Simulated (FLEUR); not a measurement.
**How the ratio c/a moves the moments of MnPt**

How does the ratio c/a change the magnetic state of MnPt?

Program: FLEUR MaX-R8.1. Level of theory: PBE; all-electron FLAPW, Dirac cores, scalar-relativistic bands. Results are calculated unless marked as measured.

## 1. Set-up

Symmetry: P4/mmm, No. 123, tetragonal system. The conventional cell has a = 2.830 Å, b = 2.830 Å, c = 3.660 Å, α = 90.00°, β = 90.00°, γ = 90.00°. Nearest to Mn lie 8 Pt at 2.71 Å and 4 Mn at 2.83 Å. Pt has 8 Mn at 2.71 Å and 4 Pt at 2.83 Å nearest. Farther neighbours are not listed.

## 2. Factor 1, start ferro +

The scan starts at the cell as given.

Lengths along (0, 0, 1) take the factor and those normal to it its inverse root, so the volume stays. Atoms keep their fractional places. Spheres, Kmax and the mesh are the same at all points, the spheres being those of the tightest cell. inpgen writes inp.xml from crystal.txt; cutoffs, mixing, functional, smearing and local orbitals are then set in the file. The k list default-1 (kpts.xml, not shown) is a Γ-centred 10×10×10 mesh; where the ranks do not divide the number of points, some are split in two of half the weight.

Input file inp.xml:

```
<?xml version="1.0" encoding="UTF-8" standalone="no"?>
<fleurInput fleurInputVersion="0.39">
   <comment>
      MnPt
   </comment>
   <calculationSetup>
      <cutoffs Kmax="3.6" Gmax="10.8" GmaxXC="10.8" numbands="0"/>
      <scfLoop itmax="110" minDistance="0.00002" maxIterBroyd="15" imix="Anderson" alpha="0.05" precondParam="0.0" spinf="2.0" sdNocoIR="T"/>
      <coreElectrons ctail="T" frcor="F" kcrel="0" coretail_lmax="0"/>
      <xcFunctional name="pbe" relativisticCorrections="F"/>
      <magnetism jspins="2"/>
      <soc l_soc="F" theta="0.0" phi="0.0" spav="F"/>
      <expertModes spex="0" secvar="F"/>
      <geometryOptimization l_f="F" forcealpha="1.0" forcemix="BFGS" epsdisp="0.00001" epsforce="0.00001"/>
      <ldaU l_linMix="F" mixParam="0.05" spinf="1.0"/>
   </calculationSetup>
   <cell>
      <bzIntegration valenceElectrons="31.0" mode="hist" fermiSmearingEnergy="0.00183747">
         <kPointListSelection listName="default-1"/>
         <xi:include xmlns:xi="http://www.w3.org/2001/XInclude" href="kpts.xml"> </xi:include>
      </bzIntegration>
      <xi:include xmlns:xi="http://www.w3.org/2001/XInclude" href="sym.xml"> </xi:include>
      <bulkLattice scale="1.0">
         <bravaisMatrix>
            <row-1>    5.3479249326179996     0.0000000000000000     0.0000000000000000</row-1>
            <row-2>    0.0000000000000000     5.3479249326179996     0.0000000000000000</row-2>
            <row-3>    0.0000000000000000     0.0000000000000000     6.9163976160359999</row-3>
         </bravaisMatrix>
      </bulkLattice>
   </cell>
   <atomSpecies>
      <species name="Manganese 3.500" element="Mn" atomicNumber="25">
         <mtSphere radius="2.47" gridPoints="817" logIncrement="0.015"/>
         <atomicCutoffs lmax="10" lnonsphr="8"/>
         <electronConfig flipSpins="F">
            <coreConfig>(1s1/2) (2s1/2) (2p1/2) (2p3/2)</coreConfig>
            <valenceConfig>(3s1/2) (3p1/2) (3p3/2) (4s1/2) (3d3/2) (3d5/2)</valenceConfig>
            <stateOccupation state="(3d3/2)" spinUp="1.25" spinDown="0.75"/>
            <stateOccupation state="(3d5/2)" spinUp="3.0" spinDown="0.0"/>
         </electronConfig>
         <energyParameters s="4" p="4" d="3" f="4"/>
         <lo type="SCLO" l="0" n="3" eDeriv="0"/>
         <lo type="SCLO" l="1" n="3" eDeriv="0"/>
      </species>
      <species name="Platinum (Pt)" element="Pt" atomicNumber="78">
         <mtSphere radius="2.47" gridPoints="817" logIncrement="0.016"/>
         <atomicCutoffs lmax="10" lnonsphr="8"/>
         <electronConfig flipSpins="F">
            <coreConfig>(1s1/2) (2s1/2) (2p1/2) (2p3/2) (3s1/2) (3p1/2) (3p3/2) (4s1/2) (3d3/2) (3d5/2) (4p1/2) (4p3/2) (5s1/2) (4d3/2) (4d5/2) (4f5/2) (4f7/2)</coreConfig>
            <valenceConfig>(5p1/2) (5p3/2) (6s1/2) (5d3/2) (5d5/2)</valenceConfig>
            <stateOccupation state="(6s1/2)" spinUp="0.500000" spinDown="0.500000"/>
            <stateOccupation state="(5d3/2)" spinUp="1.800000" spinDown="1.800000"/>
            <stateOccupation state="(5d5/2)" spinUp="2.700000" spinDown="2.700000"/>
         </electronConfig>
         <energyParameters s="6" p="6" d="5" f="5"/>
         <lo type="SCLO" l="1" n="5" eDeriv="0"/>
      </species>
   </atomSpecies>
   <atomGroups>
      <atomGroup species="Manganese 3.500">
         <relPos label="                   1">.0000000000 .0000000000 .0000000000</relPos>
         <force calculate="T" relaxXYZ="TTT"/>
      </atomGroup>
      <atomGroup species="Platinum (Pt)">
         <relPos label="                   2">1.000/2.000 1.000/2.000 1.000/2.000</relPos>
         <force calculate="T" relaxXYZ="TTT"/>
      </atomGroup>
   </atomGroups>
   <output dos="F" band="F" slice="F">
      <bandDOS minEnergy="-.5*Htr" maxEnergy="0.5*Htr" sigma="0.015" storeEVData="T"/>
      <plotting iplot="0" polar="F">
         <plot TwoD="T" vec1="  1.0  0.0  0.0" vec2="  0.0  1.0  0.0" vec3="  0.0  0.0  1.0" zero="  0.0  0.0  0.0" file="plot"/>
      </plotting>
      <moessbauerParams electricFieldGradient="F" isomerShift="F" coreHyperfine="F" valenceHyperfine="F"/>
   </output>
</fleurInput>
```

Input file crystal.txt:

```
MnPt
&input film=F cartesian=F /
2.83000000000  0.00000000000  0.00000000000
0.00000000000  2.83000000000  0.00000000000
0.00000000000  0.00000000000  3.66000000000
1.8897261246
1.0 1.0 1.0

2
25 0.00000000000  0.00000000000  0.00000000000 : 3.500
78 0.50000000000  0.50000000000  0.50000000000

&kpt div1=10 div2=10 div3=10 gamma=T /
```

Command:

```console
$ OMP_NUM_THREADS=1 inpgen -f crystal.txt > inpgen.log  # inp.xml is then edited as shown
$ OMP_NUM_THREADS=1 mpirun -n 4 fleur_MPI > fleur.log
```

Output:

```text
Welcome to FLEUR        (www.flapw.de)
      MaX-Release 8.1          (www.max-centre.eu)

 ========== k-point set info ==========
 Selected k-point list: default-1
 k-point list type: mesh
 0 x 0 x 0
 Number of k points: 128

 ------------Calculation Setup---------------------------
 Number of MPI-tasks      :            4
 Number of PE/node        :            4
 Number of OMP-threads    :            1
 k-points in parallel     :            4
 pe's per k-point         :            1
 No of k-point loops      :           32
 Eigenvalue solver        :       lapack
 Number of basis functions:          180
 Approximate size of matrices (H+S) per k-point:         0.000 GB
 --------------------------------------------------------
 Iteration:     1   Distance:      29.30421963 me/bohr^3
 Iteration:     2   Distance:      16.20115719 me/bohr^3
 Iteration:     3   Distance:      10.89112761 me/bohr^3
 Iteration:     4   Distance:       8.02355350 me/bohr^3
 Iteration:     5   Distance:       8.06282331 me/bohr^3
 Iteration:     6   Distance:       8.78897363 me/bohr^3
 Iteration:     7   Distance:       2.60171570 me/bohr^3
 Iteration:     8   Distance:       2.36827995 me/bohr^3
 Iteration:     9   Distance:       0.80258363 me/bohr^3
 Iteration:    10   Distance:       0.52100107 me/bohr^3
 Iteration:    11   Distance:       0.09310987 me/bohr^3
 Iteration:    12   Distance:       0.07784835 me/bohr^3
 Iteration:    13   Distance:       0.03117463 me/bohr^3
 Iteration:    14   Distance:       0.03039386 me/bohr^3
 Iteration:    15   Distance:       0.00448376 me/bohr^3
 Iteration:    16   Distance:       0.00434757 me/bohr^3
 Iteration:    17   Distance:       0.00392064 me/bohr^3
 Iteration:    18   Distance:       0.00085831 me/bohr^3
 Iteration:    19   Distance:       0.00028521 me/bohr^3
 Iteration:    20   Distance:       0.00011709 me/bohr^3
 Iteration:    21   Distance:       0.00010292 me/bohr^3
 Iteration:    22   Distance:       0.00003769 me/bohr^3
 Iteration:    23   Distance:       0.00001400 me/bohr^3

 ********************************************************************
 Run finished successfully
 Stop message:
   all done
 ********************************************************************

--- out.xml (last complete iteration) ---
<iteration numberForCurrentRun="   23" overallNumber="   23">
         [... left out ...]
         <bandgap value="0.0108806908" units="eV"/>
         <sumValenceSingleParticleEnergies value="-17.2833288216" units="Htr"/>
         <FermiEnergy value="0.4069711620" units="Htr"/>
         <valenceDensity>
            <mtCharges spin="1">
               <mtCharge atomType="1" total="8.8949749" s="1.2054144" p="3.2155602" d="4.4426145" f="0.0235507"/>
               <mtCharge atomType="2" total="7.4250785" s="0.2482915" p="3.1616523" d="3.9875182" f="0.0215925"/>
            </mtCharges>
            <mtCharges spin="2">
               <mtCharge atomType="1" total="5.0788816" s="1.1846058" p="3.1991072" d="0.6680495" f="0.0204027"/>
               <mtCharge atomType="2" total="7.0410512" s="0.2766405" p="3.1862564" d="3.5628835" f="0.0123266"/>
            </mtCharges>
            <spinDependentCharge spin="1" total="17.6154578" interstitial="1.2954045" mtSpheres="16.3200533"/>
            <spinDependentCharge spin="2" total="13.3845422" interstitial="1.2646094" mtSpheres="12.1199328"/>
            <totalCharge value="31.0000000000"/>
         </valenceDensity>
         [... left out ...]
         <magneticMomentsInMTSpheres units="muBohr">
            <globalMagMoment atomType="1" vec="0.00000   0.00000   3.81609"/>
            <localMagMoment atomType="1" vec="0.00000   0.00000   3.81609"/>
            <globalMagMoment atomType="2" vec="0.00000   0.00000   0.38403"/>
            <localMagMoment atomType="2" vec="0.00000   0.00000   0.38403"/>
         </magneticMomentsInMTSpheres>
         [... left out ...]
         <totalEnergy value="   -19605.4077369955" units="Htr">
            <sumOfEigenvalues value="   -11998.9288458707">
               <coreElectrons value="-11981.6455170492"/>
               <valenceElectrons value="-17.2833288216"/>
            </sumOfEigenvalues>
            <densityCoulombPotentialIntegral value="-33747.4528624921"/>
            <densityEffectivePotentialIntegral value="-34283.0507148922"/>
            <chargeDenXCDenIntegral value="-409.7117050031"/>
            <FockExchangeEnergyValence value="0.0000000000"/>
            <FockExchangeEnergyCore value="0.0000000000"/>
         [... left out ...]
            <tkbTimesEntropy value="0.0003083349"/>
            <freeEnergy value="-19605.4080453304"/>
            <extrapolationTo0K value="-19605.4078911629"/>
         </totalEnergy>
         <densityConvergence units="me/bohr^3">
            <chargeDensity spin="1" distance="0.0000072172"/>
            <chargeDensity spin="2" distance="0.0000092393"/>
            <overallChargeDensity distance="0.0000088870"/>
            <spinDensity distance="0.0000139973"/>
         </densityConvergence>
      </iteration>
```

The job ended after 33 s (4 MPI ranks of Arm Neoverse V1, shared host; peak memory 0.25 GiB).

Read from the output:

```
free energy                                                       : -533490.3308 eV
program's band gap on this mesh (in a metal only a level spacing) : 0.01088 eV
magnetization                                                     : 4.231 μB
final state                                                       : ferromagnetic
largest moment                                                    : 3.816 μB
```

After 23 cycles the largest moment stands at 3.82 μB.

## 3. Factor 1, start antiferro q=(1/2,1/2,0) +-

The k list default-1 (kpts.xml, not shown) is a Γ-centred 5×10×10 mesh.

Edit inp.xml of step 2 so:

```diff
@@ -17,3 +17,3 @@
    <cell>
-      <bzIntegration valenceElectrons="31.0" mode="hist" fermiSmearingEnergy="0.00183747">
+      <bzIntegration valenceElectrons="62.0" mode="hist" fermiSmearingEnergy="0.00183747">
          <kPointListSelection listName="default-1"/>
@@ -24,4 +24,4 @@
          <bravaisMatrix>
-            <row-1>    5.3479249326179996     0.0000000000000000     0.0000000000000000</row-1>
-            <row-2>    0.0000000000000000     5.3479249326179996     0.0000000000000000</row-2>
+            <row-1>   10.6958498652359992     0.0000000000000000     0.0000000000000000</row-1>
+            <row-2>    5.3479249326179996     5.3479249326179996     0.0000000000000000</row-2>
             <row-3>    0.0000000000000000     0.0000000000000000     6.9163976160359999</row-3>
@@ -39,2 +39,15 @@
             <stateOccupation state="(3d5/2)" spinUp="3.0" spinDown="0.0"/>
+         </electronConfig>
+         <energyParameters s="4" p="4" d="3" f="4"/>
+         <lo type="SCLO" l="0" n="3" eDeriv="0"/>
+         <lo type="SCLO" l="1" n="3" eDeriv="0"/>
+      </species>
+      <species name="Manganese -3.500" element="Mn" atomicNumber="25">
+         <mtSphere radius="2.47" gridPoints="817" logIncrement="0.015"/>
+         <atomicCutoffs lmax="10" lnonsphr="8"/>
+         <electronConfig flipSpins="F">
+            <coreConfig>(1s1/2) (2s1/2) (2p1/2) (2p3/2)</coreConfig>
+            <valenceConfig>(3s1/2) (3p1/2) (3p3/2) (4s1/2) (3d3/2) (3d5/2)</valenceConfig>
+            <stateOccupation state="(3d3/2)" spinUp="0.75" spinDown="1.25"/>
+            <stateOccupation state="(3d5/2)" spinUp="0.0" spinDown="3.0"/>
          </electronConfig>
@@ -63,4 +76,9 @@
       </atomGroup>
+      <atomGroup species="Manganese -3.500">
+         <relPos label="                   2">1.000/2.000 .0000000000 .0000000000</relPos>
+         <force calculate="T" relaxXYZ="TTT"/>
+      </atomGroup>
       <atomGroup species="Platinum (Pt)">
-         <relPos label="                   2">1.000/2.000 1.000/2.000 1.000/2.000</relPos>
+         <relPos label="                   3">.0000000000 1.000/2.000 1.000/2.000</relPos>
+         <relPos label="                   4">1.000/2.000 1.000/2.000 1.000/2.000</relPos>
          <force calculate="T" relaxXYZ="TTT"/>
```

Input file crystal.txt:

```
MnPt
&input film=F cartesian=F /
5.66000000000  0.00000000000  0.00000000000
2.83000000000  2.83000000000  0.00000000000
0.00000000000  0.00000000000  3.66000000000
1.8897261246
1.0 1.0 1.0

4
25 0.00000000000  0.00000000000  0.00000000000 : 3.500
25 0.50000000000  0.00000000000  0.00000000000 : -3.500
78 0.00000000000  0.50000000000  0.50000000000
78 0.50000000000  0.50000000000  0.50000000000

&kpt div1=5 div2=10 div3=10 gamma=T /
```

Output:

```text
[banner, memory and clock lines left out]
Welcome to FLEUR        (www.flapw.de)
      MaX-Release 8.1          (www.max-centre.eu)

 ========== k-point set info ==========
 Selected k-point list: default-1
 k-point list type: mesh
 5 x 10 x 10
 Number of k points: 108

 [... set-up left out ...]
 Iteration:     1   Distance:      24.75826342 me/bohr^3
 Iteration:     2   Distance:      15.64506222 me/bohr^3
 Iteration:     3   Distance:      10.77675271 me/bohr^3
 Iteration:     4   Distance:       6.88532444 me/bohr^3
 Iteration:     5   Distance:       5.49504155 me/bohr^3
 Iteration:     6   Distance:       3.89245415 me/bohr^3
 Iteration:     7   Distance:       1.89169575 me/bohr^3
 Iteration:     8   Distance:       0.57432101 me/bohr^3
[... lines left out ...]
 Iteration:    18   Distance:       0.00096998 me/bohr^3
 Iteration:    19   Distance:       0.00051345 me/bohr^3
 Iteration:    20   Distance:       0.00019008 me/bohr^3
 Iteration:    21   Distance:       0.00017923 me/bohr^3
 Iteration:    22   Distance:       0.00004038 me/bohr^3
 Iteration:    23   Distance:       0.00000899 me/bohr^3

 ********************************************************************
 Run finished successfully
 Stop message:
   all done
 ********************************************************************

--- out.xml (last complete iteration) ---
<iteration numberForCurrentRun="   23" overallNumber="   23">
         [... left out ...]
         <bandgap value="0.0000000025" units="eV"/>
         <sumValenceSingleParticleEnergies value="-34.7920101248" units="Htr"/>
         <FermiEnergy value="0.4259582780" units="Htr"/>
         [... left out ...]
         <magneticMomentsInMTSpheres units="muBohr">
            <globalMagMoment atomType="1" vec="0.00000   0.00000   3.76497"/>
            <globalMagMoment atomType="2" vec="0.00000   0.00000  -3.76497"/>
            <globalMagMoment atomType="3" vec="0.00000   0.00000   0.00000"/>
         </magneticMomentsInMTSpheres>
         [... left out ...]
         <totalEnergy value="   -39210.8406503281" units="Htr">
            <sumOfEigenvalues value="   -23998.2998508183">
               <coreElectrons value="-23963.5078406934"/>
               <valenceElectrons value="-34.7920101248"/>
            </sumOfEigenvalues>
         [... left out ...]
            <freeEnergy value="-39210.8408332645"/>
            <extrapolationTo0K value="-39210.8407417963"/>
         </totalEnergy>
         <densityConvergence units="me/bohr^3">
            <chargeDensity spin="1" distance="0.0000056943"/>
            <chargeDensity spin="2" distance="0.0000056725"/>
            <overallChargeDensity distance="0.0000089911"/>
            <spinDensity distance="0.0000069544"/>
         </densityConvergence>
      </iteration>
```

Elapsed: 2 min, on 4 MPI ranks; peak memory 0.4 GiB; 7.9 min of CPU time.

Spin moment in the muffin-tin sphere by atom:

| atom | spin moment in the muffin-tin sphere (μB) |
| --- | --- |
| Mn1 | 3.77 |
| Mn2 | -3.77 |
| Pt3 | 0.00 |
| Pt4 | 0.00 |

Numbers from this step:

- free energy: -1066981.3349 eV
- program's band gap on this mesh (in a metal only a level spacing): 2.50e-9 eV
- magnetization: 0 μB
- final state: antiferromagnetic

After 23 cycles the largest moment stands at 3.76 μB.

(Part 1 of 2 ends here.)

[Logs and program files are shortened in this print: banners, set-up blocks, solver, clock and traceback lines can be left out without a mark of their own.]

[Logs are printed without paths, hosts, clocks, repeated set-up lines and the standing remarks that a program may print on its own settings, such as how far it seeks lower states.]

[Hosts, paths, dates, database ids (printed as entryN), source tags and the programs' standing remarks are cut or masked in the printed files.]

[Where a cell is said to come from a database of computed structures, the database is the Materials Project.]
